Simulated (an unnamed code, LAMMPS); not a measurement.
# Site preference of a vacancy of Se in Cd23Hg13Se20S16 with crystalline order left by the classical run (72 atoms)

At which site of Cd23Hg13Se20S16 with crystalline order left by the classical run (72 atoms) does a vacancy of Se cost least, and what about the site decides it?

Method: Kohn-Sham DFT, PBE, PAW (set soft_2, large core), plane waves, in the unnamed code.

## 1. The starting structure

The cell holds 72 atoms: 23 Cd, 13 Hg, 20 Se and 16 S. Its edges and angles: a = 12.494 Å, b = 12.494 Å, c = 12.494 Å, α = 90.0°, β = 90.0°, γ = 90.0°. 72 atoms (23 Cd, 13 Hg, 20 Se, 16 S) placed at random at 6.2 g/cm³, melted at 2500 K for 10 ps at fixed volume with the Stillinger-Weber II-VI potential (Zhou et al., Phys. Rev. B 88, 085309 (2013)). Quenched from 2500 K to 500 K at 5 K/ps and fixed volume, held 5 ps, then minimised at fixed cell.

What the set-up can't give: The quench rate of 5 K/ps is orders of magnitude faster than experiment, which tends to freeze in extra defects. The network of bonds at the start is that of the classical potential that made the cell, and needn't be the one that DFT or experiment would give. Sampling is at Γ alone, for a cell whose shortest periodic width is 12 Å. Spin–orbit coupling is left out, which matters for the levels of the heavy elements.

## 2. Single point at the start

The forces at the start show how far the geometry lies from a minimum of this functional.

Contents of input.yaml:

```yaml
crystal:
  lattice:
    - [12.4941, 0.0, 0.0]
    - [0.0, 12.4941, 0.0]
    - [0.0, 0.0, 12.4941]
  atoms:
    - { symbol: Cd, position: [0.6785, 0.65177, 0.86424] }
    - { symbol: Cd, position: [0.67786, 0.65251, 0.5386] }
    - { symbol: Cd, position: [0.6795, 0.31024, 0.20418] }
    - { symbol: Cd, position: [0.43214, 0.4777, 0.37039] }
    - { symbol: Cd, position: [0.43005, 0.15077, 0.3638] }
    - { symbol: Cd, position: [0.18072, 0.31073, 0.87137] }
    - { symbol: Cd, position: [0.92524, 0.81135, 0.36922] }
    - { symbol: Cd, position: [0.43054, 0.81596, 0.36721] }
    - { symbol: Cd, position: [0.43354, 0.48189, 0.69768] }
    - { symbol: Cd, position: [0.6805, 0.98143, 0.53783] }
    - { symbol: Cd, position: [0.42634, 0.81605, 0.03175] }
    - { symbol: Cd, position: [0.93211, 0.14791, 0.03706] }
    - { symbol: Cd, position: [0.67409, 0.31063, 0.53422] }
    - { symbol: Cd, position: [0.68274, 0.65243, 0.20034] }
    - { symbol: Cd, position: [0.43315, 0.8162, 0.7049] }
    - { symbol: Cd, position: [0.67914, 0.97898, 0.86496] }
    - { symbol: Cd, position: [0.17626, 0.64883, 0.20554] }
    - { symbol: Cd, position: [0.1814, 0.98127, 0.87156] }
    - { symbol: Cd, position: [0.43013, 0.48168, 0.03523] }
    - { symbol: Cd, position: [0.18435, 0.6528, 0.86693] }
    - { symbol: Cd, position: [0.17965, 0.98126, 0.53392] }
    - { symbol: Cd, position: [0.18532, 0.31856, 0.53391] }
    - { symbol: Cd, position: [0.92225, 0.14912, 0.36965] }
    - { symbol: Hg, position: [0.92209, 0.8153, 0.70138] }
    - { symbol: Hg, position: [0.68741, 0.98154, 0.20048] }
    - { symbol: Hg, position: [0.18217, 0.64383, 0.52965] }
    - { symbol: Hg, position: [0.4323, 0.14665, 0.70699] }
    - { symbol: Hg, position: [0.93044, 0.48172, 0.70048] }
    - { symbol: Hg, position: [0.4225, 0.14703, 0.03405] }
    - { symbol: Hg, position: [0.17931, 0.30989, 0.19771] }
    - { symbol: Hg, position: [0.67494, 0.31405, 0.86278] }
    - { symbol: Hg, position: [0.17678, 0.98672, 0.19813] }
    - { symbol: Hg, position: [0.93114, 0.48555, 0.36889] }
    - { symbol: Hg, position: [0.934, 0.47696, 0.0336] }
    - { symbol: Hg, position: [0.92645, 0.14864, 0.69558] }
    - { symbol: Hg, position: [0.92586, 0.81951, 0.03273] }
    - { symbol: Se, position: [0.8026, 0.48185, 0.86733] }
    - { symbol: Se, position: [0.79952, 0.48106, 0.53493] }
    - { symbol: Se, position: [0.55479, 0.65036, 0.03341] }
    - { symbol: Se, position: [0.05833, 0.31419, 0.70092] }
    - { symbol: Se, position: [0.55681, 0.98302, 0.36717] }
    - { symbol: Se, position: [0.30711, 0.81414, 0.53582] }
    - { symbol: Se, position: [0.30745, 0.14851, 0.53508] }
    - { symbol: Se, position: [0.5535, 0.3124, 0.03503] }
    - { symbol: Se, position: [0.05552, 0.65058, 0.03389] }
    - { symbol: Se, position: [0.80383, 0.48066, 0.2007] }
    - { symbol: Se, position: [0.30258, 0.81693, 0.20107] }
    - { symbol: Se, position: [0.05447, 0.31462, 0.36814] }
    - { symbol: Se, position: [0.0565, 0.65076, 0.69951] }
    - { symbol: Se, position: [0.04976, 0.98146, 0.36777] }
    - { symbol: Se, position: [0.05503, 0.9808, 0.70245] }
    - { symbol: Se, position: [0.30422, 0.48042, 0.20317] }
    - { symbol: Se, position: [0.55585, 0.64845, 0.36822] }
    - { symbol: Se, position: [0.55485, 0.98194, 0.03432] }
    - { symbol: Se, position: [0.80482, 0.14756, 0.86749] }
    - { symbol: Se, position: [0.3062, 0.48098, 0.86642] }
    - { symbol: S, position: [0.05325, 0.64944, 0.36933] }
    - { symbol: S, position: [0.30609, 0.81736, 0.86735] }
    - { symbol: S, position: [0.55215, 0.31368, 0.69915] }
    - { symbol: S, position: [0.55412, 0.64989, 0.7016] }
    - { symbol: S, position: [0.79948, 0.14794, 0.53437] }
    - { symbol: S, position: [0.8066, 0.14819, 0.20139] }
    - { symbol: S, position: [0.05589, 0.31167, 0.03442] }
    - { symbol: S, position: [0.30432, 0.14792, 0.20055] }
    - { symbol: S, position: [0.05365, 0.98206, 0.03407] }
    - { symbol: S, position: [0.80706, 0.81524, 0.20092] }
    - { symbol: S, position: [0.55606, 0.98142, 0.70199] }
    - { symbol: S, position: [0.55455, 0.31288, 0.36768] }
    - { symbol: S, position: [0.30254, 0.14637, 0.86847] }
    - { symbol: S, position: [0.30938, 0.48168, 0.5339] }
    - { symbol: S, position: [0.80169, 0.8156, 0.53529] }
    - { symbol: S, position: [0.80133, 0.81549, 0.86737] }
kpoints:
  mp_grid: { grid: [1, 1, 1] }
hamiltonian:
  xc: pbe
  pseudopotentials: { kind: paw, core: large }
scf:
  occupations: { method: fermi_dirac, width: 0.05 }
output:
  forces: true
```

Started as:

```console
$ dft run input.yaml --threads 4 --pin off --max-ram 8192MiB --backend cpu --events-out ev --progress --plain --runs-dir out
```

Numbers of over 12 decimals in the logs are rounded to 6 here.

The log of the run:

```text
Engine: dft, x86_64-unknown-linux-gnu
Pseudopotentials: kind: paw
Pseudopotential: Cd, paw, valence charge 20, recommended cutoff 420 eV (normal), Cd.paw
Pseudopotential: Hg, paw, valence charge 12, recommended cutoff 420 eV (normal), Hg.paw#standard-large-core
Pseudopotential: Se, paw, valence charge 6, recommended cutoff 420 eV (normal), Se.paw#standard-large-core
Pseudopotential: S, paw, valence charge 6, recommended cutoff 420 eV (normal), S.paw
[... 5 lines on functional and potentials left out ...]
Crystal: 72 atoms, lattice volume = 1950.361 Å³
Basis set: ecut = 420 eV, 38089 PW (Γ), exchange–correlation on 180×180×180 points (8 copies of the dense FFT grid, shifted against one another)
Bands: 488, of which v1, the nominal top of the filled ones, is band 416 counted from 1 (415 counted from 0)
Symmetry: 1 space group operations
Space group: P1 (ITA 1), of the structure as read, at distance tolerance 1.2e-4 Å
k-points: 1
[... 9 lines on functional and potentials left out ...]
Initial density: superposition of atomic densities (chi_scale 0.1, normalization cell, long waves kept (reshape's long-wave potential 0.48 eV rms))
Initial wavefunctions: pseudopotential atomic-orbital guess
Functional: x = pbe(κ = 0.804, μ = 0.219515), c = pbe(β = 0.066725)
SCF iter   1: F=—  HF=-399008.123492 eV  |F-HF|=—  |Δ(HF+E_count)|=         —  Δρ=3.39e-2  dr2=5.99e1  ethr=3.10e-3  ⟨swp⟩=8.0  Hψ=2032  notcnv=0  defer=32
preconditioner: auto → LDOS  [metal: Δε(μ)=0.030 eV  Ē_g=10.352 eV  σ=0.050 eV  W_gap=0.15  n_scr=460 (ndim 8)  ℏωp=21.4 eV  f_vac=0.054  D(μ)=19.70/eV (n_scr^D=80)  β→1.0]
SCF iter   2: F=—  HF=-399018.188716 eV  |F-HF|=—  |Δ(HF+E_count)|=    1.01e1  Δρ=4.22e-2  dr2=1.18e2  ethr=3.10e-3  ⟨swp⟩=4.0  Hψ=1079  notcnv=0  defer=62
SCF iter   3: F=—  HF=-398996.849261 eV  |F-HF|=—  |Δ(HF+E_count)|=    2.13e1  Δρ=1.37e-2  dr2=1.12e1  ethr=3.10e-3  ⟨swp⟩=4.0  Hψ=895  notcnv=0  defer=56
SCF iter   4: F=—  HF=-398994.398688 eV  |F-HF|=—  |Δ(HF+E_count)|=    2.45e0  Δρ=4.44e-3  dr2=6.98e-1  ethr=1.34e-3  ⟨swp⟩=4.0  Hψ=1055  notcnv=0  defer=62
SCF iter   5: F=—  HF=-398994.333949 eV  |F-HF|=—  |Δ(HF+E_count)|=   6.47e-2  Δρ=1.47e-3  dr2=1.05e-1  ethr=8.39e-5  ⟨swp⟩=2.0  Hψ=738  notcnv=0  defer=56
automatic band count: iteration 5 solves 482 bands in place of 488: the levels show a gap, and the empty bands left out lie too high to hold charge; the band table lists the bands solved (type scf.n_extra_bands for more)
SCF iter   6: F=—  HF=-398994.311747 eV  |F-HF|=—  |Δ(HF+E_count)|=   2.22e-2  Δρ=4.55e-4  dr2=1.12e-2  ethr=1.26e-5  ⟨swp⟩=4.0  Hψ=983  notcnv=0  defer=62
automatic band count: iteration 6 solves 488 bands in place of 482: the levels no longer show a gap clear of their residuals, so the SCF keeps every band
SCF iter   7: F=—  HF=-398994.309854 eV  |F-HF|=—  |Δ(HF+E_count)|=   1.89e-3  Δρ=1.94e-4  dr2=2.74e-3  ethr=1.35e-6  ⟨swp⟩=2.0  Hψ=851  notcnv=0  defer=62
SCF iter   8: F=—  HF=-398994.309469 eV  |F-HF|=—  |Δ(HF+E_count)|=   3.85e-4  Δρ=1.03e-4  dr2=7.49e-4  ethr=3.30e-7  ⟨swp⟩=2.0  Hψ=600  notcnv=0  defer=62
SCF iter   9: F=—  HF=-398994.309249 eV  |F-HF|=—  |Δ(HF+E_count)|=   2.20e-4  Δρ=3.18e-5  dr2=6.32e-5  ethr=9.00e-8  ⟨swp⟩=2.0  Hψ=750  notcnv=0  defer=62
SCF iter  10: F=—  HF=-398994.314705 eV  |F-HF|=—  |Δ(HF+E_count)|=   5.46e-3  Δρ=1.45e-5  dr2=8.93e-6  ethr=7.59e-9  ⟨swp⟩=3.0  Hψ=833  notcnv=0  defer=62
SCF iter  11: F=—  HF=-398994.314703 eV  |F-HF|=—  |Δ(HF+E_count)|=   2.02e-6  Δρ=4.47e-6  dr2=1.64e-6  ethr=1.07e-9  ⟨swp⟩=3.0  Hψ=818  notcnv=0  defer=62
SCF iter  12: F=—  HF=-398994.314703 eV  |F-HF|=—  |Δ(HF+E_count)|=   2.93e-7  Δρ=2.03e-6  dr2=2.89e-7  ethr=1.97e-10  ⟨swp⟩=3.0  Hψ=921  notcnv=0  defer=62
SCF iter  13: F=-398994.314703 eV  HF=-398994.314703 eV  |F-HF|=4.53e-8  |Δ(HF+E_count)|=   4.44e-8  Δρ=9.14e-7  dr2=5.28e-8  ethr=1.20e-11  ⟨swp⟩=4.0  Hψ=1518  notcnv=0
SCF 1 converged in 13 iterations: F = -398994.314703 eV  dr2 = 5.28e-8
  greatest PAW one-centre occupation: 1.000 electrons in one spin orbital (limit 2), on the Cd atom at site 7 (counted from 0), in its partial waves of l = 0
SCF converged after 13 iterations
Free energy (F): -398994.314703 eV
Harris-Foulkes:  -398994.314703 eV  (|F-HF|=4.53e-8)
Internal energy: -398994.151135 eV  (E = F + TS)
E sigma→0 (E₀):  -398994.232919 eV
Entropy (-TS):   -0.163567 eV (-2.272 meV/atom)
Fermi energy:    6.642992 eV
--- Per-component energies (eV) ---
  E_band       = -11886.741715
  E_kinetic    = 19934.589640
  E_local      = -112615.542134  (includes V_loc(G=0)·N_el)
  E_nonlocal   = 5274.478420
  E_hartree    = 50174.469265
  E_xc         = -13248.811460
  E_vxc        = -9998.306577  (∫ρ·V_xc dr)
  E_paw        = -275592.292277  (= ΣΔE_a)
  E_vpaw       = -14830.887380  (= ΣTr[D̂ρ^β])
  E_aug_tail   = -0.003731  (compensation charges beyond the density's cutoff)
  E_ewald      = -72921.038858
  E_smearing   = -0.163567  (= −TS)
  E_closure    = 0.000000  (closes the sum)
  Σ components = -398994.314703   (vs F -398994.314703, Δ=0.00e0)
--- Forces (eV/Å), atoms counted from 1 ---
  atom   1  Cd    -0.00206157     0.12702652    -0.14652713
  atom   2  Cd     0.01431767     0.16521545     0.16878637
  atom   3  Cd     0.00580109    -0.15661897     0.14786813
  atom   4  Cd     0.03007636    -0.14003738     0.10126394
  atom   5  Cd    -0.01873017     0.11748670    -0.13258351
  atom   6  Cd     0.02397552    -0.07940199     0.16081984
  atom   7  Cd    -0.07878523    -0.12377553     0.04080896
  atom   8  Cd     0.00244360     0.02511246    -0.03655368
  atom   9  Cd     0.09965937     0.04149696    -0.09512794
  atom  10  Cd     0.06495381    -0.01138021     0.14161853
  atom  11  Cd    -0.11214681    -0.00002784    -0.11293726
  atom  12  Cd     0.05436025    -0.01423967     0.13363031
  atom  13  Cd    -0.05643073    -0.14030289    -0.00490626
  atom  14  Cd     0.08560124     0.15782750    -0.01938284
[...]
atom  71  S     -0.05303668     0.01470839    -0.14333125
  atom  72  S     -0.05066514    -0.02082365     0.03051907
  max |Σ_I F_I| component: 1.38e-4 eV/Å
```

The job ended after 24 s (4 threads of Intel Xeon Platinum 8375C at 2.90GHz (Ice Lake), shared host; peak memory 3.1 GiB; 83 s of CPU time).

The program notes that potentials were chosen by core size.

The r.m.s. force at the start is 0.077 eV/Å.

## 3. Relaxation

The atoms are relaxed in the fixed cell, aiming at the force tolerance of the input.

Contents of input.yaml:

```yaml
crystal:
  lattice:
    - [12.4941, 0.0, 0.0]
    - [0.0, 12.4941, 0.0]
    - [0.0, 0.0, 12.4941]
  atoms:
    [... the 72 atom lines of step 2 ...]
kpoints:
  mp_grid: { grid: [1, 1, 1] }
hamiltonian:
  xc: pbe
  pseudopotentials: { kind: paw, core: large }
scf:
  occupations: { method: fermi_dirac, width: 0.05 }
output:
  forces: true
relax:
  f_tol: 0.05
  max_steps: 120
```

The log of the run:

```text
[...]
Crystal: 72 atoms, lattice volume = 1950.361 Å³
Basis set: ecut = 420 eV, 38089 PW (Γ), exchange–correlation on 180×180×180 points (8 copies of the dense FFT grid, shifted against one another)
Bands: 500, of which v1, the nominal top of the filled ones, is band 416 counted from 1 (415 counted from 0)
Symmetry: 1 space group operations
[...]
k-points: 1
[...]
SCF iter   1: F=—  HF=-399008.134979 eV  |F-HF|=—  |Δ(HF+E_count)|=         —  Δρ=3.39e-2  dr2=5.99e1  ethr=3.10e-3  ⟨swp⟩=8.0  Hψ=2106  notcnv=0  defer=40
[...]
SCF iter  10: F=-398994.314689 eV  HF=-398994.314708 eV  |F-HF|=1.94e-5  |Δ(HF+E_count)|=   2.19e-5  Δρ=2.00e-5  dr2=2.22e-5  ethr=7.51e-9  ⟨swp⟩=3.0  Hψ=1730  notcnv=0
SCF 1 converged in 10 iterations: F = -398994.314689 eV  dr2 = 2.22e-5
[...]
relax step   1: F+E_penalty+E_count = -398994.31468865 eV  Δ(F+E_penalty+E_count) = +0.000e0 eV  max|allowed force component| = 1.732e-1 eV/Å  Δτ_max = 0.0000 Å  (10 SCF iters, dr2 threshold 6.25e-5 eV, accepted)
[...]
relax step   2: F+E_penalty+E_count = -398994.42717855 eV  Δ(F+E_penalty+E_count) = -1.125e-1 eV  max|allowed force component| = 7.977e-2 eV/Å  Δτ_max = 0.0608 Å  (9 SCF iters, accepted)
[...]
relax step   3: F+E_penalty+E_count = -398994.44074087 eV  Δ(F+E_penalty+E_count) = -1.356e-2 eV  max|allowed force component| = 3.714e-2 eV/Å  Δτ_max = 0.0241 Å  (8 SCF iters, accepted)
SCF converged after 8 iterations
Free energy (F): -398994.440741 eV
[...]
Internal energy: -398994.272597 eV  (E = F + TS)
E sigma→0 (E₀):  -398994.356669 eV
Entropy (-TS):   -0.168144 eV (-2.335 meV/atom)
Fermi energy:    6.639848 eV
[...]
--- Forces (eV/Å), atoms counted from 1 ---
  atom   1  Cd     0.01529256    -0.00076032     0.00821112
  atom   2  Cd    -0.00457267     0.00042983    -0.00481386
  atom   3  Cd     0.00382226    -0.00110225    -0.00614725
  atom   4  Cd     0.01845160     0.00265779    -0.01974642
  atom   5  Cd    -0.01763386    -0.00955098    -0.01576484
  atom   6  Cd     0.00390910    -0.00350387     0.00509016
  atom   7  Cd    -0.00367232    -0.01105505     0.00696496
  atom   8  Cd     0.01046898    -0.00340484    -0.00895800
  atom   9  Cd     0.00403525    -0.00081890     0.01104132
  atom  10  Cd    -0.01772061    -0.00457071    -0.00227786
  atom  11  Cd     0.00708087    -0.00048302     0.01302829
  atom  12  Cd    -0.02048012     0.00449232    -0.00541660
  atom  13  Cd     0.00349987     0.00293189     0.01434817
  atom  14  Cd     0.00203902     0.00910850    -0.00713124
[...]
atom  71  S     -0.00492787    -0.00461338    -0.00784704
  atom  72  S     -0.00595432    -0.00453517     0.00784938
  max |Σ_I F_I| component: 5.26e-5 eV/Å
--- Relaxed structure (3 steps of the walk, 3 accepted, 0 SCFs on fresh bases) ---
  F+E_penalty+E_count = -398994.44074087 eV   max|allowed force component| = 3.714e-2 eV/Å
  atoms:
    - { symbol: Cd, position: [0.678285, 0.654356, 0.862184] }
    - { symbol: Cd, position: [0.676430, 0.655407, 0.541725] }
    - { symbol: Cd, position: [0.680259, 0.307418, 0.206469] }
    - { symbol: Cd, position: [0.434734, 0.475309, 0.370746] }
[...]
- { symbol: S, position: [0.801860, 0.815544, 0.867030] }
```

Elapsed: 45 s, on 4 threads; peak memory 3.1 GiB.

The relaxation converged after 3 steps, 0.126 eV below its start, with a largest force component of 0.037 eV/Å.

## 4. Single point at the relaxed geometry

The electronic structure is read at the final geometry, in a run of its own.

Contents of input.yaml:

```yaml
crystal:
  lattice:
    - [12.4941, 0.0, 0.0]
    - [0.0, 12.4941, 0.0]
    - [0.0, 0.0, 12.4941]
  atoms:
    - { symbol: Cd, position: [0.67828, 0.65436, 0.86218] }
    - { symbol: Cd, position: [0.67643, 0.65541, 0.54172] }
    - { symbol: Cd, position: [0.68026, 0.30742, 0.20647] }
    - { symbol: Cd, position: [0.43473, 0.47531, 0.37075] }
    - { symbol: Cd, position: [0.42992, 0.15204, 0.36067] }
    - { symbol: Cd, position: [0.18261, 0.30869, 0.87304] }
    [... 60 atom lines left out ...]
    - { symbol: S, position: [0.55637, 0.97993, 0.70232] }
    - { symbol: S, position: [0.55538, 0.3117, 0.36717] }
    - { symbol: S, position: [0.30221, 0.1444, 0.86813] }
    - { symbol: S, position: [0.31288, 0.48179, 0.53325] }
    - { symbol: S, position: [0.8, 0.81625, 0.53433] }
    - { symbol: S, position: [0.80186, 0.81554, 0.86703] }
kpoints:
  mp_grid: { grid: [1, 1, 1] }
hamiltonian:
  xc: pbe
  pseudopotentials: { kind: paw, core: large }
scf:
  occupations: { method: fermi_dirac, width: 0.05 }
output:
  forces: true
  stress: true
  populations: true
  dos:
    method: { smearing: { sigma: 0.08 } }
    de: 0.1
    projected: { site_lists: { Cd: [Cd], Hg: [Hg], S: [S], Se: [Se] } }
  eigenvalues: true
  write_density: true
  write_potential: true
  volumetric_format: npy
  elf: true
```

The log of the run:

```text
[...]
Crystal: 72 atoms, lattice volume = 1950.361 Å³
Basis set: ecut = 420 eV, 38089 PW (Γ), exchange–correlation on 180×180×180 points (8 copies of the dense FFT grid, shifted against one another)
Bands: 500, of which v1, the nominal top of the filled ones, is band 416 counted from 1 (415 counted from 0)
Symmetry: 1 space group operations
[...]
k-points: 1
[...]
SCF iter   1: F=—  HF=-399008.112914 eV  |F-HF|=—  |Δ(HF+E_count)|=         —  Δρ=3.38e-2  dr2=5.93e1  ethr=3.10e-3  ⟨swp⟩=8.0  Hψ=2109  notcnv=0  defer=43
[...]
SCF iter  13: F=-398994.440733 eV  HF=-398994.440733 eV  |F-HF|=3.97e-8  |Δ(HF+E_count)|=   4.81e-8  Δρ=8.62e-7  dr2=4.75e-8  ethr=1.20e-11  ⟨swp⟩=22.0  Hψ=4565  notcnv=0
SCF 1 converged in 13 iterations: F = -398994.440733 eV  dr2 = 4.75e-8
[...]
SCF converged after 13 iterations
Free energy (F): -398994.440733 eV
[...]
Internal energy: -398994.272585 eV  (E = F + TS)
E sigma→0 (E₀):  -398994.356659 eV
Entropy (-TS):   -0.168147 eV (-2.335 meV/atom)
Fermi energy:    6.639846 eV
[...]
--- Forces (eV/Å), atoms counted from 1 ---
  atom   1  Cd     0.01548886    -0.00111136     0.00828476
  atom   2  Cd    -0.00468821     0.00016615    -0.00435259
  atom   3  Cd     0.00402827    -0.00138589    -0.00629350
  atom   4  Cd     0.01858224     0.00239203    -0.02002140
  atom   5  Cd    -0.01775477    -0.00980868    -0.01581544
  atom   6  Cd     0.00359869    -0.00347084     0.00545503
  atom   7  Cd    -0.00367489    -0.01112482     0.00688149
  atom   8  Cd     0.01102681    -0.00330131    -0.00905362
  atom   9  Cd     0.00412860    -0.00042908     0.01081595
  atom  10  Cd    -0.01784109    -0.00431393    -0.00215470
  atom  11  Cd     0.00730331    -0.00058071     0.01318127
  atom  12  Cd    -0.02010168     0.00421179    -0.00567204
  atom  13  Cd     0.00298446     0.00329626     0.01412699
  atom  14  Cd     0.00220795     0.00950913    -0.00745630
[...]
atom  71  S     -0.00453884    -0.00427492    -0.00771210
  atom  72  S     -0.00586235    -0.00416400     0.00772874
  max |Σ_I F_I| component: 5.11e-5 eV/Å
--- Stress (GPa, compression-positive) ---
        1.585127      -0.000803       0.021253
       -0.000803       3.160139      -0.000085
        0.021253      -0.000085       3.171460
  P = ⅓ Tr σ = 2.6389 GPa (26.389 kbar)
--- Band table (eV) ---
[...]
--- Löwdin populations: 72 sites ---
  site symbol       q [e]
     0     Cd     18.7425
     1     Cd     18.7426
     2     Cd     18.7414
[...]
71      S      7.0047
  spilling = 0.008309 (of n_electrons = 832.000000)
```

Run time: 29 s. Hardware: 4 threads; peak memory 3.1 GiB; 1.8 min of CPU time.

Read from the output:

```
free energy                             : -398994.4407 eV
free energy per atom                    : -5541.5895 eV/atom
SCF cycles                              : 13
pressure                                : 2.639 GPa
r.m.s. force component                  : 0.00968 eV/Å
longest force                           : 0.0378 eV/Å
Fermi energy                            : 6.64 eV
levels partly filled by over 2 per cent : 3
spilling of the projection              : 0.008309
```

(Continued in part 2 of 2.)

[Logs are printed without paths, hosts, clocks, repeated set-up lines and the standing remarks that a program may print on its own settings, such as how far it seeks lower states.]

[Hosts, paths, dates, database ids (printed as entryN), source tags and the programs' standing remarks are cut or masked in the printed files.]
